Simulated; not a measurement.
Computed results, one entry a study.

**BAs (F-43m): phonons and vibrational spectra**

Symmetry: F-43m, No. 216, cubic system. Conventional cell: a = 4.732 Å, b = 4.732 Å, c = 4.732 Å, α = 90.00°, β = 90.00°, γ = 90.00°. B has 4 As at 2.05 Å nearest. Nearest to As lie 4 B at 2.05 Å. Farther neighbours are not listed.

```xyz
2
Lattice="0.0000 2.3658 2.3658 2.3658 0.0000 2.3658 2.3658 2.3658 0.0000" Properties=species:S:1:pos:R:3 pbc="T T T"
B     0.0000    0.0000    0.0000
As    1.1829    1.1829    1.1829
```

```yaml
method: DFT LDA, scalar-relativistic, plane waves, PAW; PAW set soft_1
program: unnamed code
settings_of_one_run: cutoff 420 eV, 12×12×12 k-mesh, 4×4×4 q-mesh, fixed occupations, PAW set soft 1
cost: 3 runs, 2.9 min in all on 4 threads of Arm Neoverse V2, shared host (the runs of this entry)
notes: The program’s warnings: phonon interpolation lacks quadrupole term. The program warns that the interpolation holds no quadrupole term, so branches close to Γ can be off in this crystal. The PAW files were made for PBE and serve the other functionals too. With the macroscopic field of the longitudinal modes the top of the zone-centre spectrum lies at 704 cm⁻¹, against 700 cm⁻¹ without it. These are harmonic frequencies at zero temperature: anharmonic shifts, linewidths and thermal expansion are left out.
space_group_within_0p01_a: F-43m
volume_per_atom: 13.2 Å³
gap_on_the_k_mesh: 1.11 eV
highest_optical_mode_at_the_zone_centre_no_lo_to_term: 700 cm⁻¹
top_of_the_zone_centre_spectrum_with_the_field: 704 cm⁻¹
lowest_optical_zone_centre_mode: 700 cm⁻¹
mean_high_frequency_dielectric_constant: 9.66
mean_static_dielectric_constant: 9.77
largest_born_charge_third_of_the_trace: -0.539 e
lowest_mode_on_the_q_mesh_acoustic_modes_at_gamma_apart: 112 cm⁻¹
highest_frequency_on_the_path_or_at_a_solved_wavevector: 741 cm⁻¹
zero_point_energy_per_atom: 82.4 meV
heat_capacity_at_300_k: 17.0 J/(mol atoms K)
vibrational_entropy_at_300_k: 15.7 J/(mol atoms K)
debye_temperature_second_moment: 934 K
imaginary_modes_on_the_4x4x4_q_mesh: none
```

The structure is a minimum as far as tested: no mode is imaginary at the 8 irreducible wavevectors of the 4×4×4 mesh, and the softest away from the acoustic zeros lies at 112 cm⁻¹. Without the field, the optical modes at Γ form one degenerate level at 700 cm⁻¹.

[Logs are printed without paths, hosts, clocks, repeated set-up lines and the standing remarks that a program may print on its own settings, such as how far it seeks lower states.]

[Hosts, paths, dates, database ids (printed as entryN), source tags and the programs' standing remarks are cut or masked in the printed files.]
